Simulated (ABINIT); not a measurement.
# CsI (Pm-3m): G0W0 in ABINIT against the wavefunction cutoff in GW, part 2 of 2

Aim: move the wavefunction cutoff in GW of a G0W0 run on CsI (Pm-3m) over a wide range.

ABINIT 10.8.3; PBE and many-body steps on it, plane waves. Known limits of the many-body steps: not at the basis limit; no spin-orbit coupling.

So far. Step 2 (Screening, 4×4×4 mesh, 118 bands, screening to 130.6 eV): Local fields lower ε∞ by 18 %. Step 5 (15.5 Ha): The gap on the mesh goes from 3.88 eV to 5.60 eV, a correction of +1.71 eV.

### 6. Screening, 4×4×4 mesh, 118 bands, screening to 130.6 eV

This step: RPA screening on PBE, plane waves, norm-conserving pseudopotentials.

run.abi

```
acell 3*1.0 Angstrom
rprim 
  4.566700000000 0.000000000000 0.000000000000
  0.000000000000 4.566700000000 0.000000000000
  0.000000000000 0.000000000000 4.566700000000
ntypat 2
znucl 55 53
natom 2
typat 1 2
xred 
  0.000000000000 0.000000000000 0.000000000000
  0.500000000000 0.500000000000 0.500000000000
pp_dirpath "pseudos"
pseudos "Cs.upf, I.upf"
ecut 31
ngkpt 4 4 4
nshiftk 1
shiftk 0 0 0
kptopt 1
chksymbreak 0
istwfk *1
occopt 1
irdwfk 1
optdriver 3
nband 118
ecuteps 4.8
inclvkb 2
awtr 1
symchi 1
ecutwfn 23.2
indata_prefix "in"
outdata_prefix "out"
tmpdata_prefix "tmp"
```

Launch:

```console
$ OMP_NUM_THREADS=1 mpirun -n 4 abinit run.abi > log
```

Log:

```text
.Version 10.8.3 of ABINIT. v10.8.2 released Aug 2026.

 Symmetries : space group Pm -3 m (#221); Bravais cP (primitive cubic)
[... echo of the input left out ...]
== DATASET  1 ==================================================================
-   mpi_nproc: 4, omp_nthreads: 1 (-1 if OMP is not activated)

--- !DatasetInfo
iteration_state: {dtset: 1, }
dimensions: {natom: 2, nkpt: 10, mband: 118, nsppol: 1, nspinor: 1, nspden: 1, mpw: 3468, }
cutoff_energies: {ecut:  23.2, pawecutdg:  -1.0, }
[...]
--------------------------------------------------------------------------------
[... chi0 elements left out ...]
 For q-point:  0.000010 0.000020 0.000030
  dielectric constant =   3.1230
  dielectric constant without local fields =   3.8020

  Average fulfillment of the sum rule on Im[epsilon] for q-point    1 :     89.69  [%]
[... wings left out ...]
  q-point number  2        q = ( 0.250000, 0.000000, 0.000000) [r.l.u.]
--------------------------------------------------------------------------------
[... chi0 elements left out ...]
  Average fulfillment of the sum rule on Im[epsilon] for q-point    2 :    102.53  [%]

 [... 8 further q-points ...]
```

The job ended after 32 s (4 MPI ranks of Intel Xeon Platinum 8488C (Sapphire Rapids), shared host; peak memory 0.91 GiB).

This step gave:

```
ε∞ with local fields, on this mesh, along the program's q direction : 3.123
the same without local fields                                       : 3.802
plasma frequency                                                    : 15.22 eV
plane waves in the screening matrix                                 : 341
```

### 7. 23.2 Ha

This step: G0W0 on PBE, plane waves, norm-conserving pseudopotentials.

run.abi: that of step 6 with these lines changed.

```diff
@@ -23,8 +23,17 @@
 irdwfk 1
-optdriver 3
+optdriver 4
 nband 118
+gwcalctyp 0
+ecutsigx 23.2
+symsigma 1
+nkptgw 2
+kptgw 
+  0.5000000000 0.5000000000 0.0000000000
+  0.0000000000 0.0000000000 0.0000000000
+bdgw 
+  6 10
+  6 11
 ecuteps 4.8
-inclvkb 2
-awtr 1
-symchi 1
+irdscr 1
+ppmodel 1
 ecutwfn 23.2
```

Log:

```text
.Version 10.8.3 of ABINIT. v10.8.2 released Aug 2026.

 Symmetries : space group Pm -3 m (#221); Bravais cP (primitive cubic)
[... echo of the input left out ...]
== DATASET  1 ==================================================================
-   mpi_nproc: 4, omp_nthreads: 1 (-1 if OMP is not activated)

--- !DatasetInfo
iteration_state: {dtset: 1, }
dimensions: {natom: 2, nkpt: 10, mband: 118, nsppol: 1, nspinor: 1, nspden: 1, mpw: 3468, }
cutoff_energies: {ecut:  23.2, pawecutdg:  -1.0, }
[...]
Band     E0 <VxcDFT>   SigX SigC(E0)      Z dSigC/dE  Sig(E)    E-E0       E
[...]
10   5.570  -6.929  -3.251  -2.999   0.841  -0.190  -6.358   0.571   6.141
       11   5.570  -6.929  -3.251  -2.999   0.841  -0.190  -6.358   0.571   6.141

== END DATASET(S) ==============================================================
================================================================================

 -outvars: echo values of variables after computation  --------
           etotal      0.0000000000E+00
            nband         118
             nkpt          10
          spgroup         221
 [... the other variables as echoed above ...]

 Calculation completed.
```

The job ended after 23 s (4 MPI ranks; peak memory 1.1 GiB; 92 s of CPU time).

Numbers from this step:

```
G0W0 gap on the points computed              : 5.596 eV
starting gap on the mesh                     : 3.883 eV
k of the valence top                         : 0.5, 0.5, 0
k of the conduction bottom                   : 0, 0, 0
least direct G0W0 gap on the computed points : 5.694 eV
```

Against the run before, the gap moves by +0.000 eV.

### 8. Screening, 4×4×4 mesh, 118 bands, screening to 130.6 eV

This step: RPA screening on PBE, plane waves, norm-conserving pseudopotentials.

run.abi: that of step 7 with these lines changed.

```diff
@@ -23,18 +23,8 @@
 irdwfk 1
-optdriver 4
+optdriver 3
 nband 118
-gwcalctyp 0
-ecutsigx 23.2
-symsigma 1
-nkptgw 2
-kptgw 
-  0.5000000000 0.5000000000 0.0000000000
-  0.0000000000 0.0000000000 0.0000000000
-bdgw 
-  6 10
-  6 11
 ecuteps 4.8
-irdscr 1
-ppmodel 1
-ecutwfn 23.2
+inclvkb 2
+awtr 1
+symchi 1
 indata_prefix "in"
```

Log:

```text
.Version 10.8.3 of ABINIT. v10.8.2 released Aug 2026.

 Symmetries : space group Pm -3 m (#221); Bravais cP (primitive cubic)
[... echo of the input left out ...]
== DATASET  1 ==================================================================
-   mpi_nproc: 4, omp_nthreads: 1 (-1 if OMP is not activated)

--- !DatasetInfo
iteration_state: {dtset: 1, }
dimensions: {natom: 2, nkpt: 10, mband: 118, nsppol: 1, nspinor: 1, nspden: 1, mpw: 5400, }
cutoff_energies: {ecut:  31.0, pawecutdg:  -1.0, }
[...]
--------------------------------------------------------------------------------
[... chi0 elements left out ...]
 For q-point:  0.000010 0.000020 0.000030
  dielectric constant =   3.1231
  dielectric constant without local fields =   3.8022

  Average fulfillment of the sum rule on Im[epsilon] for q-point    1 :     89.69  [%]
[... wings left out ...]
  q-point number  2        q = ( 0.250000, 0.000000, 0.000000) [r.l.u.]
--------------------------------------------------------------------------------
[... chi0 elements left out ...]
  Average fulfillment of the sum rule on Im[epsilon] for q-point    2 :    102.53  [%]

 [... 8 further q-points ...]
```

Run time: 38 s. Hardware: 4 MPI ranks; peak memory 1.3 GiB; 2.5 min of CPU time.

Numbers from this step:

```
ε∞ with local fields, on this mesh, along the program's q direction : 3.123
the same without local fields                                       : 3.802
plasma frequency                                                    : 15.22 eV
plane waves in the screening matrix                                 : 341
```

### 9. 31 Ha

This step: G0W0 on PBE, plane waves, norm-conserving pseudopotentials.

run.abi: that of step 8 with these lines changed.

```diff
@@ -23,8 +23,17 @@
 irdwfk 1
-optdriver 3
+optdriver 4
 nband 118
+gwcalctyp 0
+ecutsigx 31
+symsigma 1
+nkptgw 2
+kptgw 
+  0.5000000000 0.5000000000 0.0000000000
+  0.0000000000 0.0000000000 0.0000000000
+bdgw 
+  6 10
+  6 11
 ecuteps 4.8
-inclvkb 2
-awtr 1
-symchi 1
+irdscr 1
+ppmodel 1
 indata_prefix "in"
```

Log:

```text
.Version 10.8.3 of ABINIT. v10.8.2 released Aug 2026.

 Symmetries : space group Pm -3 m (#221); Bravais cP (primitive cubic)
[... echo of the input left out ...]
== DATASET  1 ==================================================================
-   mpi_nproc: 4, omp_nthreads: 1 (-1 if OMP is not activated)

--- !DatasetInfo
iteration_state: {dtset: 1, }
dimensions: {natom: 2, nkpt: 10, mband: 118, nsppol: 1, nspinor: 1, nspden: 1, mpw: 5400, }
cutoff_energies: {ecut:  31.0, pawecutdg:  -1.0, }
[...]
Band     E0 <VxcDFT>   SigX SigC(E0)      Z dSigC/dE  Sig(E)    E-E0       E
[...]
10   5.570  -6.929  -3.251  -2.999   0.841  -0.190  -6.358   0.571   6.141
       11   5.570  -6.929  -3.251  -2.999   0.841  -0.190  -6.358   0.571   6.141

== END DATASET(S) ==============================================================
================================================================================

 -outvars: echo values of variables after computation  --------
           etotal      0.0000000000E+00
            nband         118
             nkpt          10
          spgroup         221
 [... the other variables as echoed above ...]

 Calculation completed.
```

Wall time 23 s (4 MPI ranks); peak memory 1.4 GiB.

Numbers from this step:

| Item | Value |
| --- | --- |
| G0W0 gap on the points computed | 5.596 eV |
| starting gap on the mesh | 3.883 eV |
| k of the valence top | 0.5, 0.5, 0 |
| k of the conduction bottom | 0, 0, 0 |
| least direct G0W0 gap on the computed points | 5.694 eV |

Against the run before, the gap moves by +0.000 eV.

### 10. The runs together

Times are wall times on 4 MPI ranks of Intel Xeon Platinum 8488C (Sapphire Rapids), shared host, good to a factor of about two. A run's time includes the screening step that it read.

```csv
run,mesh,bands,screening cutoff (eV),DFT gap (eV),gap on the mesh (eV),direct (eV),ε∞ used,time
9.3 Ha,4×4×4,118,130.6,3.883,5.591,5.689,3.13,50 s
15.5 Ha,4×4×4,118,130.6,3.883,5.596,5.694,3.12,50 s
23.2 Ha,4×4×4,118,130.6,3.883,5.596,5.694,3.12,56 s
31 Ha,4×4×4,118,130.6,3.883,5.596,5.694,3.12,61 s
```

### 11. What came out

```json
{
  "9.3 Ha": "5.591 eV",
  "15.5 Ha": "5.596 eV",
  "23.2 Ha": "5.596 eV",
  "31 Ha": "5.596 eV",
  "known limits": "not at the basis limit; no spin-orbit coupling"
}
```

In words: The setting moved: wavefunction cutoff in GW. From 9.3 Ha to 31 Ha the gap moves by +0.005 eV. It holds to 0.03 eV from 9.3 Ha on. Bands and screening cutoff are coupled, so a series along one setting does not show full convergence. The exchange cutoff follows the wavefunction cutoff here. Bands and cutoff are finite, so the gap is not at the basis limit. The miss can reach some tenths of an eV and take either sign; the mesh is an error of its own. In the G0W0 runs levels were corrected at 2 k points alone, so a gap called «on the mesh» is the least over those, and an edge elsewhere would be missed. The many-body steps are scalar-relativistic: spin-orbit coupling is not in them.

[Paths, hosts, dates, memory and timing lines, banners, echoed tables and standing remarks are left out of the program output.]

[Logs are printed without paths, hosts, clocks, repeated set-up lines and the standing remarks that a program may print on its own settings, such as how far it seeks lower states.]

[Runs of the session that timed out or met a known fault of the program may be left out.]

[Hosts, paths, dates, database ids (printed as entryN), source tags and the programs' standing remarks are cut or masked in the printed files.]

[G0W0 gaps are taken among the corrected bands and points alone; a level outside them can change the order at an edge.]

[Where the unnamed code stands beside ABINIT at settings called matched, ABINIT's density can come from a denser mesh and the files from another edition; pairs whose starting gaps differed by over 0.03 eV were left out, so agreement reads better than it is.]
